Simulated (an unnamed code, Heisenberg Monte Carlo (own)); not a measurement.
**MnF3: the spin model worked by hand**

The couplings of MnF3 come from one DFT run. What ordering temperature do they give in mean field, and can the program's values be reproduced by hand?

Main program and level: unnamed code; LDA with U = 3.2 eV on Mn d; plane-wave spin-polarised DFT, collinear, default PAW files, exchange couplings from one run's states.

In doubt: couplings from runs with rigid moments are approximate, which bears on exchange couplings and what follows from them.

## 1. The structure

The structure is orthorhombic, space group Pbam (No. 55). Conventional cell: a = 5.403 Å, b = 5.595 Å, c = 3.871 Å, α = 90.00°, β = 90.00°, γ = 90.00°. Mn has 6 F at 1.85 to 2.10 Å nearest. Nearest to F lie 2 Mn at 1.94 Å. F has 2 Mn at 1.85 to 2.10 Å nearest. Farther neighbours and most contacts between anions are not listed.

## 2. The couplings

input.yaml

```yaml
crystal:
  lattice:
    - [5.403362, 0.0, 0.0]
    - [0.0, 5.595392, 0.0]
    - [0.0, 0.0, 3.871361]
  atoms:
    - { symbol: Mn, position: [0.5, 0.0, 0.5], spin: 3.3 }
    - { symbol: Mn, position: [0.0, 0.5, 0.5], spin: 3.3 }
    - { symbol: F, position: [0.5, 0.0, 0.0] }
    - { symbol: F, position: [0.280777, 0.310064, 0.5] }
    - { symbol: F, position: [0.219223, 0.810064, 0.5] }
    - { symbol: F, position: [0.0, 0.5, 0.0] }
    - { symbol: F, position: [0.780777, 0.189936, 0.5] }
    - { symbol: F, position: [0.719223, 0.689936, 0.5] }
magnetization:
  spin_polarized: true
kpoints:
  mp_grid: { grid: [6, 6, 8] }
  band_path:
    path:
      - [0.0, 0.0, 0.0]
      - [0.5, 0.0, 0.0]
      - [0.5, 0.5, 0.0]
      - [0.0, 0.5, 0.0]
      - [0.0, 0.0, 0.0]
      - [0.0, 0.0, 0.5]
      - [0.5, 0.0, 0.5]
    npoints: 11
hamiltonian:
  xc: lda
  hubbard:
    sites: [{ species: Mn, l: d, u_eff: 3.2, starting_ns: occupation_matrices }]
    projectors: ortho-atomic
scf:
  occupations: { method: fermi_dirac, width: 0.1 }
  lower_state_search: "off"
output:
  write_bands: true
  eigenstates:
    nscf_kmesh: { grid: [6, 6, 8] }
    top_band: c72
    exchange_couplings: { magnetic: [{ species: Mn }] }
checkpoint:
  read: ground.run
```

Command:

```sh
$ dft run input.yaml --threads 4 --pin off --max-ram 8192MiB --backend cpu --events-out ev --progress --plain --runs-dir out
```

Numbers of over 12 decimals in the logs are rounded to 6 here.

The program printed:

```text
[...]
k-point 0 ↑: bands = [... 32 lower, -0.7255, -0.6805, -0.6666, -0.6322, 0.1618, 0.2788, 0.2814, 0.3649, ... 8 higher]
  k-point 1 ↑: bands = [... 32 lower, -0.6578, -0.6349, -0.6247, -0.3865, 0.2715, 0.2742, 0.4365, 0.4921, ... 8 higher]
  k-point 2 ↑: bands = [... 32 lower, -0.5163, -0.3138, -0.2238, -0.2173, 0.2630, 0.2667, 0.5001, 1.0705, ... 8 higher]
  k-point 79 ↓: bands = [... 32 lower, 5.1314, 5.1314, 5.2177, 5.2177, 5.5079, 5.5079, 5.6526, 5.6526, ... 8 higher]
Occupation matrices written to <dir>
[key lines of the parts left out:]
SCF converged after 13 iterations
Magnetization: 8.0000 μB (40.0000 up, 32.0000 down)
Free energy (F): -12443.514414 eV
Fermi energy:    1.693060 eV
```

Elapsed: 13 min, on 4 threads of Arm Neoverse V1, shared host; peak memory 2.5 GiB.

This run about the ferromagnetic state, at constrained moments, gave the couplings below. The convention is E = −Σ J_ij e_i·e_j over ordered pairs of unit vectors, so every pair counts twice and J > 0 favours parallel moments. The Mn atoms that carry the moments see the same couplings, so one of them stands for all; s is +1 for neighbours whose moment is parallel in this state and −1 for opposed ones.

```csv
distance (Å),neighbours z,s,J (meV)
3.87,2,+1,6.06
3.89,4,+1,10.2
```

Shells beyond 3.89 Å are left out: from this cut on the running sum stays, over the next shells, within 2.5 % of the sum out to 11.7 Å, so closeness to the program's value is partly built in; the exercise shows the formula.

## 3. Mean-field temperature

Replace the neighbours of one spin by their thermal mean, ⟨e_j⟩ = s_j m ẑ. Since each pair enters the energy twice, the spin feels E = −h e_z with h = 2 J₀ m and J₀ = Σ z s J. A classical unit vector in this field has m = L(h/k_BT), and the Langevin function starts as L(x) ≈ x/3. A solution with m ≠ 0 first appears where 2 J₀/(3 k_BT) = 1.

| distance (Å) | z × s × J | term (meV) | running J₀ (meV) | 2 J₀/3k_B (K) |
| --- | --- | --- | --- | --- |
| 3.87 | 2 × (+1) × (6.06) | 12.1 | 12.1 | 93.8 |
| 3.89 | 4 × (+1) × (10.2) | 40.8 | 52.9 | 409 |

With k_B = 0.08617 meV/K: T = 2 × 52.92 / (3 × 0.08617) = 409 K. The program, summing all shells, gives 410 K.

## 4. A check against total energies

The energy of a collinear order is −Σ z s J a spin, with the signs s of that order. Summed by program over every pair out to 11.7 Å, against the free energies of self-consistent runs at a smearing of 0.1 eV (meV a magnetic atom, above «ferro ++»; q in fractions of the reciprocal vectors of the smallest cell):

| typed order | from the couplings | self-consistent | largest moment (μB) |
| --- | --- | --- | --- |
| antiferro q=(0,0,1/2) +−+− | 24.4 | 18.5 | 3.28 |
| antiferro q=(1/2,0,0) +−+− | 40.1 | 40.6 | 3.27 |
| antiferro q=(1/2,1/2,1/2) +−+− | 64.4 | 67.2 | 3.30 |
| antiferro +− | 80.9 | 85.0 | 3.24 |

## 5. Results

| Quantity | Value |
| --- | --- |
| J₀ from the table | 52.9 meV |
| mean-field temperature by hand | 409 K |
| mean-field temperature of the program | 410 K |

What this shows: The table gives J₀ = 52.9 meV and a mean-field temperature of 409 K, 0.18 % from the program's value. Summed by distance, the neighbours at 3.89 Å support the order most, with 40.8 meV. The couplings miss the energies of the other orders by up to 32 %; leaving out the last 1 Å of pairs moves the sums by up to 0.228 meV. Fluctuations lower the estimate: 269 K by Tyablikov, 282 K by Monte Carlo (own code), smoothed heat-capacity peak and 309 K by its susceptibility peak, against 410 K in mean field.

What this leaves open: Couplings at another state differ pair by pair by 28 % of their summed size (both at rigid moments); this tests the other formula, not the couplings tabled. In sibling runs with other settings (the kind of rotation and the Hubbard U; 7 of 7 at rigid moments) the mean-field temperature, where this order stays the lowest by its couplings, runs from 362 to 464 K. This exercise is set only for crystals whose listed pairs give the program's mean-field value within 4 %, so that agreement is no test of the method. Temperatures are for classical spins of fixed length. The cell is a computed entry of a database, at its computed volume; whether it is the phase that this substance takes at low temperature was not checked, so the results belong to this structure alone. The program's own search for lower states was off in the run that this rests on. This state has no gap, for one spin at least. Whether the real crystal is a metal was not checked: correlation or a distortion that this level or cell lacks can open a gap in such compounds, and a U can create order in a metal.

[Logs and program files are shortened in this print: banners, set-up blocks, solver, clock and traceback lines can be left out without a mark of their own.]

[Logs are printed without paths, hosts, clocks, repeated set-up lines and the standing remarks that a program may print on its own settings, such as how far it seeks lower states.]

[Hosts, paths, dates, database ids (printed as entryN), source tags and the programs' standing remarks are cut or masked in the printed files.]

[Where a cell is said to come from a database of computed structures, the database is the Materials Project.]
